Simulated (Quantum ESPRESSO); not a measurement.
# Nd L₃ ELNES/XANES of Nd2O3 (P-3m1) from DFT, part 3 of 3

What does one-electron theory with a core hole give for the Nd L₃ edge of Nd2O3 (P-3m1)?

Quantum ESPRESSO 7.5; X-ray absorption near-edge structure, plane-wave PAW LDA, one-electron final states by a Lanczos continued fraction.

So far. Step 3 (Spectrum without a core hole, Nd atom 1): Main maxima below 30 eV (height): 4.7 eV (1.85). At an L edge the dipole rule selects empty d (and weakly s) states on the absorber, and the strong line at the onset measures the empty part of its d band. Step 7 (Spectrum with FCH, Nd atom 1): Main maxima below 30 eV (height): 2.0 eV (2.22) and 14.4 eV (0.65). 

### Step 8. Supercell with XCH, Nd atom 1

Level of this step: plane-wave PAW DFT, LDA, scalar-relativistic, self-consistent field (Quantum ESPRESSO).

The holes are 6.7 Å apart. The excited electron is kept in the cell, where it fills the lowest empty states and screens the hole.

Changed against the first core-hole run: core hole to XCH.

The input, scf.in:

```
&control
   calculation='scf', prefix='x', pseudo_dir='../pp', outdir='tmp', tprnfor=.true.
/
&system
   ibrav=0, nat=15, ntyp=3, nbnd=75
   ecutwfc=47, ecutrho=360
   occupations='smearing', smearing='gaussian', degauss=0.003
/
&electrons
   conv_thr=1.5e-07, electron_maxstep=120
   mixing_beta=0.5
/
ATOMIC_SPECIES
Nd0 1.0 Nd.lda-spdn-kjpaw-2pch.UPF
Nd 1.0 Nd.lda-spdn-kjpaw.UPF
O 1.0 O.lda-n-kjpaw.UPF
CELL_PARAMETERS angstrom
  5.77074349 3.33174031 0.00000000
  0.00000000 -6.66348061 0.00000000
  1.92358116 3.33174031 -6.02041543
ATOMIC_POSITIONS crystal
Nd0  0.08262002 0.58404665 0.75213994
Nd   0.41595335 0.25071331 0.75213994
Nd   0.74928669 0.91737998 0.75213994
Nd   0.58404665 0.74928669 0.24786006
Nd   0.91737998 0.41595335 0.24786006
Nd   0.25071331 0.08262002 0.24786006
O    0.00000000 0.00000000 0.00000000
O    0.33333333 0.66666667 0.00000000
O    0.66666667 0.33333333 0.00000000
O    0.21505428 0.45161239 0.35483716
O    0.54838761 0.11827905 0.35483716
O    0.88172095 0.78494572 0.35483716
O    0.45161239 0.88172095 0.64516284
O    0.78494572 0.54838761 0.64516284
O    0.11827905 0.21505428 0.64516284
K_POINTS automatic
4 4 4 0 0 0
```

The run is started by

```sh
OMP_NUM_THREADS=1 mpirun --oversubscribe --bind-to none -np 4 pw.x -nk 4 -in scf.in > scf.out
```

The program printed:

```text
     [... banner and references ...]
[banner, memory and clock lines left out]
using ibrav=0 with symmetry is DISCOURAGED, use correct ibrav instead

     G-vector sticks info

     bravais-lattice index     =            0
     lattice parameter (alat)  =      12.5922  a.u.
     unit-cell volume          =    1562.2696 (a.u.)^3
     number of atoms/cell      =           15
     number of atomic types    =            3
     number of electrons       =       121.00
     number of Kohn-Sham states=           75
     kinetic-energy cutoff     =      47.0000  Ry
     charge density cutoff     =     360.0000  Ry
     scf convergence threshold =      1.5E-07
     mixing beta               =       0.5000
     number of iterations used =            8  plain     mixing
     Exchange-correlation= SLA  PZ   NOGX NOGC
                           (   1   1   0   0   0   0   0)

     celldm(1)=  12.592153  celldm(2)=   0.000000  celldm(3)=   0.000000
     celldm(4)=   0.000000  celldm(5)=   0.000000  celldm(6)=   0.000000

     crystal axes: (cart. coord. in units of alat)
               a(1) = (   0.866025   0.500000   0.000000 )
               a(2) = (   0.000000  -1.000000   0.000000 )
               a(3) = (   0.288675   0.500000  -0.903494 )

     reciprocal axes: (cart. coord. in units 2 pi/alat)
               b(1) = (  1.154701  0.000000  0.368938 )
               b(2) = (  0.577350 -1.000000 -0.368938 )
               b(3) = (  0.000000  0.000000 -1.106814 )

     PseudoPot. #1 for Nd:     Pseudo is Projector augmented-wave + core cor, Zval = 12.0

     PseudoPot. #2 for Nd:     Pseudo is Projector augmented-wave + core cor, Zval = 11.0

[...]
iteration # 13     ecut=    47.00 Ry     beta= 0.50
     Davidson diagonalization with overlap
     ethr =  4.24E-10,  avg # of iterations =  4.1

     End of self-consistent calculation

          k = 0.0000 0.0000 0.0000 (  8557 PWs)   bands (ev):

   -30.6251 -25.5934 -25.4987 -25.4801 -25.4412 -25.4412 -11.0464 -11.0209
   -11.0209  -8.6660  -8.6542  -8.3243  -8.3243  -8.0916  -7.3140  -7.3140
    -6.7935  -6.7935  -6.6470  -6.6088  -6.6088  -6.4158  -6.4158  -6.4112
[...]
9.0273   9.1194   9.1194   9.4372  13.1656  13.1656  13.7509  13.9053
    13.9053  14.2558  14.8370  14.8370  15.2111  15.2612  15.2612  15.6237
    15.6802  15.6802  16.0796

     [... bands of 13 further k-points ...]

     the Fermi energy is    13.2170 ev

!    total energy              =   -3280.52593260 Ry
     total all-electron energy =   -116288.919769 Ry
     estimated scf accuracy    <       0.00000010 Ry
     smearing contrib. (-TS)   =      -0.00048825 Ry
     internal energy E=F+TS    =   -3280.52544436 Ry

     The total energy is F=E-TS. E is the sum of the following terms:
     one-electron contribution =     -80.24257244 Ry
     hartree contribution      =     122.92702845 Ry
     xc contribution           =    -475.12027150 Ry
     ewald contribution        =    -610.38749119 Ry
     one-center paw contrib.   =   -2237.70213768 Ry

     convergence has been achieved in  13 iterations

     Forces acting on atoms (cartesian axes, Ry/au):

     atom    1 type  1   force =     0.00000000    0.00000000    0.04165836
     atom    2 type  2   force =    -0.00000000    0.00000000    0.02022459
     atom    3 type  2   force =    -0.00000000    0.00000000    0.01984826
[...]
atom   14 type  3   force =     0.02602845    0.01436773   -0.01632368
     atom   15 type  3   force =    -0.00057140   -0.02972516   -0.01632368

     Total force =     0.089672     Total SCF correction =     0.000262

     XML data file, charge density, pseudopotentials, collected wavefunctions
```

Wall time 46 s (4 MPI ranks of AMD EPYC 9R45, shared host); peak memory 0.37 GiB; 3.1 min of CPU time.

Energy with the hole: -1582191.356 eV, cores included.

### Step 9. Spectrum with XCH, Nd atom 1

Changed against the first core-hole run: core hole to XCH.

The input, xspectra.in:

```
&input_xspectra
   calculation='xanes_dipole', edge='L3'
   prefix='x', outdir='tmp', xiabs=1, xe0=11.1949
   xonly_plot=.false., x_save_file='xanes.sav'
   xniter=3000, xcheck_conv=20, xerror=0.005
   xcoordcrys=.false., xepsilon(1)=1, xepsilon(2)=0, xepsilon(3)=0
/
&plot
   xnepoint=501, xemin=-10, xemax=70, terminator=.true., cut_occ_states=.true.
   xgamma=0.4
/
&pseudos
   filecore='../Nd.wfc'
/
&cut_occ
   cut_desmooth=0.1, cut_stepl=0.05, cut_stepu=0.05, cut_ierror=1e-5
/
4 4 4 0 0 0
```

The run is started by

```sh
OMP_NUM_THREADS=1 mpirun --oversubscribe --bind-to none -np 4 xspectra.x -nk 4 -in xspectra.in > xspectra.out
```

The program printed:

```text
     [... banner and references ...]
Reading input_file

     calculation: xanes_dipole

     xepsilon  [cartesian coordinates]:   1.000000   0.000000   0.000000

     xonly_plot: FALSE
        => complete calculation: Lanczos + spectrum plot

     filecore (core-wavefunction file): ../Nd.wfc

     main plot parameters:
        cut_occ_states: TRUE
        gamma_mode:  constant
        -> using xgamma [eV]:  0.40
        xemin [eV]: -10.00
        xemax [eV]:  70.00
        xnepoint:  501
        xe0 [eV]:  11.194900 (energy zero read in input file)

[...]
Results of STEP 1 successfully written in x_save_file
     x_save_file name:
     ->  xanes.sav
     x_save_file version:  2

     ... End STEP 1 ...

     ... Begin STEP 2 ...

     The spectrum is calculated using the following parameters:
        xe0 [eV]:   11.1949
        the occupied states are elimintate from the spectrum
        xemin [eV]: -10.00
        xemax [eV]:  70.00
        xnepoint:  501
        constant broadening parameter [eV]:    0.400
        Core level energy [eV]:  -6208.
         (from electron binding energy of neutral atoms in X-ray data booklet)

     Cross-section successfully written in xanes.dat

     ... End STEP 2 ...

                                END JOB XSpectra
```

Elapsed: 6.1 min, on 4 MPI ranks; peak memory 0.25 GiB.

```
E (eV)  first run  this run
  -2.0       0.70      0.61
  -1.0       1.13      0.97
   0.0       1.73      1.51
   1.0       2.11      1.93
   2.0       2.22      2.11
   3.0       2.06      2.07
   4.0       1.72      1.82
   5.0       1.34      1.45
   6.0       1.01      1.09
   7.0       0.79      0.84
   8.0       0.67      0.71
   9.0       0.61      0.64
  10.0       0.59      0.61
  11.0       0.60      0.61
  12.0       0.61      0.62
  13.0       0.63      0.63
  14.0       0.65      0.65
  15.0       0.65      0.64
  16.0       0.62      0.62
  17.0       0.61      0.61
  18.0       0.62      0.62
  19.0       0.62      0.62
  20.0       0.59      0.59
  21.0       0.57      0.56
  22.0       0.57      0.56
  23.0       0.59      0.59
  24.0       0.64      0.63
  25.0       0.68      0.67
  26.0       0.70      0.69
  27.0       0.72      0.71
  28.0       0.74      0.73
  29.0       0.76      0.75
  30.0       0.77      0.76
  31.0       0.78      0.77
  32.0       0.79      0.78
```

The scaled spectrum changes by 7 % r.m.s. The highest intensity below 24 eV goes from 2.0 eV (2.22) to 2.3 eV (2.12).

The photon energy of the zero moves by +0.28 eV.

### Step 10. Reference energy of the cell

The cell and mesh change for the next run, so it gets a reference energy of its own.

The input, scf.in:

```
&control
   calculation='scf', prefix='x', pseudo_dir='../pp', outdir='tmp', tprnfor=.true.
/
&system
   ibrav=0, nat=5, ntyp=2, nbnd=24
   ecutwfc=47, ecutrho=360
   occupations='fixed'
/
&electrons
   conv_thr=5.0e-08, electron_maxstep=120
   mixing_beta=0.5
/
ATOMIC_SPECIES
Nd 1.0 Nd.lda-spdn-kjpaw.UPF
O 1.0 O.lda-n-kjpaw.UPF
CELL_PARAMETERS angstrom
  -1.92358116 -3.33174031 0.00000000
  -3.84716233 0.00000000 0.00000000
  0.00000000 0.00000000 -6.02041543
ATOMIC_POSITIONS crystal
Nd   0.33333333 0.33333333 0.75213994
Nd   0.66666667 0.66666667 0.24786006
O    0.00000000 0.00000000 0.00000000
O    0.33333333 0.33333333 0.35483716
O    0.66666667 0.66666667 0.64516284
K_POINTS automatic
5 5 3 0 0 0
```

The run is started by

```sh
OMP_NUM_THREADS=1 mpirun --oversubscribe --bind-to none -np 4 pw.x -nk 4 -in scf.in > scf.out
```

The program printed:

```text
     [... banner and references ...]
[banner, memory and clock lines left out]
using ibrav=0 with symmetry is DISCOURAGED, use correct ibrav instead

     G-vector sticks info

     bravais-lattice index     =            0
     lattice parameter (alat)  =       7.2701  a.u.
     unit-cell volume          =     520.7565 (a.u.)^3
     number of atoms/cell      =            5
     number of atomic types    =            2
     number of electrons       =        40.00
[...]
Forces acting on atoms (cartesian axes, Ry/au):

     atom    1 type  1   force =     0.00000000    0.00000000    0.01540717
     atom    2 type  1   force =    -0.00000000   -0.00000000   -0.01540717
     atom    3 type  2   force =    -0.00000000    0.00000000    0.00000000
     atom    4 type  2   force =     0.00000000    0.00000000    0.00126728
     atom    5 type  2   force =    -0.00000000    0.00000000   -0.00126728

     Total force =     0.021863     Total SCF correction =     0.000138

     XML data file, charge density, pseudopotentials, collected wavefunctions
[key lines of the parts left out:]
!    total energy              =   -1094.01136271 Ry
convergence has been achieved in  11 iterations
```

It took 4.5 s on 4 MPI ranks; peak memory 0.13 GiB.

### Step 11. Cell with FCH, Nd atom 1

A smaller cell brings the holes closer; here they are 3.8 Å apart.

Changed against the first core-hole run: supercell atoms from 15 to 5.

Changes to scf.in since step 10:

```diff
@@ -4,5 +4,6 @@
 &system
-   ibrav=0, nat=5, ntyp=2, nbnd=24
+   ibrav=0, nat=5, ntyp=3, nbnd=24
    ecutwfc=47, ecutrho=360
    occupations='fixed'
+   tot_charge=1
 /
@@ -13,2 +14,3 @@
 ATOMIC_SPECIES
+Nd0 1.0 Nd.lda-spdn-kjpaw-2pch.UPF
 Nd 1.0 Nd.lda-spdn-kjpaw.UPF
@@ -20,3 +22,3 @@
 ATOMIC_POSITIONS crystal
-Nd   0.33333333 0.33333333 0.75213994
+Nd0  0.33333333 0.33333333 0.75213994
 Nd   0.66666667 0.66666667 0.24786006
```

The program printed:

```text
     [... banner and references ...]
[banner, memory and clock lines left out]
using ibrav=0 with symmetry is DISCOURAGED, use correct ibrav instead

     G-vector sticks info

     bravais-lattice index     =            0
     lattice parameter (alat)  =       7.2701  a.u.
     unit-cell volume          =     520.7565 (a.u.)^3
     number of atoms/cell      =            5
     number of atomic types    =            3
     number of electrons       =        40.00
[...]
Forces acting on atoms (cartesian axes, Ry/au):

     atom    1 type  1   force =     0.00000000    0.00000000    0.06936897
     atom    2 type  2   force =     0.00000000   -0.00000000   -0.00779384
     atom    3 type  3   force =     0.00000000    0.00000000    0.05983695
     atom    4 type  3   force =    -0.00000000    0.00000000   -0.06424532
     atom    5 type  3   force =     0.00000000   -0.00000000   -0.05716676

     Total force =     0.125892     Total SCF correction =     0.000239

     XML data file, charge density, pseudopotentials, collected wavefunctions
[key lines of the parts left out:]
!    total energy              =   -1093.47993668 Ry
convergence has been achieved in  15 iterations
```

Wall time 6.3 s (4 MPI ranks); peak memory 0.14 GiB.

### Step 12. Spectrum with FCH, Nd atom 1

Changed against the first core-hole run: supercell atoms from 15 to 5.

Changes to xspectra.in since step 9:

```diff
@@ -2,3 +2,3 @@
    calculation='xanes_dipole', edge='L3'
-   prefix='x', outdir='tmp', xiabs=1, xe0=11.1949
+   prefix='x', outdir='tmp', xiabs=1, xe0=11.1849
    xonly_plot=.false., x_save_file='xanes.sav'
@@ -17,2 +17,2 @@
 /
-4 4 4 0 0 0
+5 5 3 0 0 0
```

The run is started by

```sh
OMP_NUM_THREADS=1 mpirun --oversubscribe --bind-to none -np 4 xspectra.x -nk 4 -in xspectra.in > xspectra.out
```

The program printed:

```text
     [... banner and references ...]
Reading input_file

     calculation: xanes_dipole

     xepsilon  [cartesian coordinates]:   1.000000   0.000000   0.000000

     xonly_plot: FALSE
        => complete calculation: Lanczos + spectrum plot

     filecore (core-wavefunction file): ../Nd.wfc

     main plot parameters:
        cut_occ_states: TRUE
        gamma_mode:  constant
        -> using xgamma [eV]:  0.40
        xemin [eV]: -10.00
        xemax [eV]:  70.00
        xnepoint:  501
        xe0 [eV]:  11.184900 (energy zero read in input file)

[...]
Results of STEP 1 successfully written in x_save_file
     x_save_file name:
     ->  xanes.sav
     x_save_file version:  2

     ... End STEP 1 ...

     ... Begin STEP 2 ...

     The spectrum is calculated using the following parameters:
        xe0 [eV]:   11.1849
        the occupied states are elimintate from the spectrum
        xemin [eV]: -10.00
        xemax [eV]:  70.00
        xnepoint:  501
        constant broadening parameter [eV]:    0.400
        Core level energy [eV]:  -6208.
         (from electron binding energy of neutral atoms in X-ray data booklet)

     Cross-section successfully written in xanes.dat

     ... End STEP 2 ...

                                END JOB XSpectra
```

Wall time 45 s (4 MPI ranks); peak memory 0.12 GiB; 3 min of CPU time.

These settings depart from the first run's and aren't meant as converged.

Against the first run the r.m.s. difference is 6 %. The highest intensity below 24 eV goes from 2.0 eV (2.22) to 2.2 eV (2.20).

| E (eV) | first run | this run |
| --- | --- | --- |
| -2.0 | 0.70 | 0.61 |
| -0.5 | 1.43 | 1.22 |
| 1.0 | 2.11 | 2.00 |
| 2.5 | 2.18 | 2.19 |
| 4.0 | 1.72 | 1.88 |
| 5.5 | 1.17 | 1.24 |
| 7.0 | 0.79 | 0.82 |
| 8.5 | 0.64 | 0.64 |
| 10.0 | 0.59 | 0.59 |
| 11.5 | 0.60 | 0.59 |
| 13.0 | 0.63 | 0.61 |
| 14.5 | 0.65 | 0.64 |
| 16.0 | 0.62 | 0.61 |
| 17.5 | 0.61 | 0.60 |
| 19.0 | 0.62 | 0.59 |
| 20.5 | 0.58 | 0.56 |
| 22.0 | 0.57 | 0.56 |
| 23.5 | 0.61 | 0.60 |
| 25.0 | 0.68 | 0.64 |
| 26.5 | 0.71 | 0.70 |
| 28.0 | 0.74 | 0.74 |
| 29.5 | 0.77 | 0.74 |
| 31.0 | 0.78 | 0.74 |

### Step 13. With and without the hole

Both curves are counted from their own zero, so only the shift of weight within the empty states shows.

| E (eV) | no hole | FCH |
| --- | --- | --- |
| -2.0 | 0.33 | 0.70 |
| -1.0 | 0.48 | 1.13 |
| 0.0 | 0.73 | 1.73 |
| 1.0 | 1.06 | 2.11 |
| 2.0 | 1.38 | 2.22 |
| 3.0 | 1.62 | 2.06 |
| 4.0 | 1.80 | 1.72 |
| 5.0 | 1.84 | 1.34 |
| 6.0 | 1.62 | 1.01 |
| 7.0 | 1.26 | 0.79 |
| 8.0 | 0.98 | 0.67 |
| 9.0 | 0.82 | 0.61 |
| 10.0 | 0.74 | 0.59 |
| 11.0 | 0.71 | 0.60 |
| 12.0 | 0.69 | 0.61 |
| 13.0 | 0.70 | 0.63 |
| 14.0 | 0.72 | 0.65 |
| 15.0 | 0.70 | 0.65 |
| 16.0 | 0.67 | 0.62 |
| 17.0 | 0.66 | 0.61 |
| 18.0 | 0.66 | 0.62 |
| 19.0 | 0.65 | 0.62 |
| 20.0 | 0.63 | 0.59 |
| 21.0 | 0.60 | 0.57 |
| 22.0 | 0.59 | 0.57 |
| 23.0 | 0.61 | 0.59 |
| 24.0 | 0.63 | 0.64 |
| 25.0 | 0.65 | 0.68 |
| 26.0 | 0.67 | 0.70 |
| 27.0 | 0.69 | 0.72 |
| 28.0 | 0.72 | 0.74 |
| 29.0 | 0.76 | 0.76 |
| 30.0 | 0.78 | 0.77 |
| 31.0 | 0.77 | 0.78 |
| 32.0 | 0.78 | 0.79 |

With each curve scaled to its own mean, the area from −2 to 6 eV with the hole is 13.2 against 9.9, and the centre of weight from −1 to 20 eV moves by -1.3 eV, while the pattern of peaks shifts by -2.2 eV: the hole pulls the absorber's empty states down.

### Step 14. Runs not followed above

These runs aren't followed: redraws of a spectrum that repeat one shown, runs with a planted fault or a state judged unsound, or a program's part that gave no sound spectrum.

| program | step | status | elapsed |
| --- | --- | --- | --- |
| Quantum ESPRESSO | no core hole, redrawn | converged | 6.1 s |
| Quantum ESPRESSO | spectrum with FCH, redrawn | converged | 6.5 s |

### Step 15. Outcome

```
absorber and edge             : Nd L₃, atom 1 of the ground-state input (counted from 1)
surroundings                  : 3 O at 2.31 Å, 1 O at 2.39 Å and 3 O at 2.68 Å (7-fold, site symmetry 3m)
highest intensity below 24 eV : 2.0 eV above the zero, height 2.22
```

What this shows: The Nd L₃ edge of atom 1, with 3 O at 2.31 Å, 1 O at 2.39 Å and 3 O at 2.68 Å (7-fold, site symmetry 3m), has its highest intensity of the first 24 eV at 2.0 eV above the zero, 2.2 times the mean level of the first 20 eV (Lorentzian half width 1.82 eV (not a setting of the program: the run's 0.4 eV curve was folded afterwards with a further Lorentzian)). With each curve scaled to its own mean, the area from −2 to 6 eV with the hole is 13.2 against 9.9, and the centre of weight from −1 to 20 eV moves by -1.3 eV, while the pattern of peaks shifts by -2.2 eV: the hole pulls the absorber's empty states down. Changing the core hole to XCH alters the shape by 7 % r.m.s., so the result is insensitive to this choice. A cell with holes 3.8 Å apart changes the curve by 6 % r.m.s. (2 % after the best shift). Only the L₃ part is meant: spin–orbit coupling of the core level isn't computed and the L₂ copy isn't added. The run has no spin polarisation, although Nd can carry a moment. Lanthanide 4f electrons are frozen in the core. The structure is a computed Materials Project entry and may be a hypothetical form.

[Banner, clock and machine lines of the logs are left out without a mark of their own.]

[Logs are printed without paths, hosts, clocks, repeated set-up lines and the standing remarks that a program may print on its own settings, such as how far it seeks lower states.]

[Hosts, paths, dates, database ids (printed as entryN), source tags and the programs' standing remarks are cut or masked in the printed files.]

[Lists of maxima count a maximum above −3 eV only where it reaches 4 % of the highest in the window and stands out from its surroundings by 2 % of it (1.5 % where it reaches 55 %); shoulders and weaker maxima are passed over, and of the rest the first, up to two pre-edge ones and the few strongest are named.]
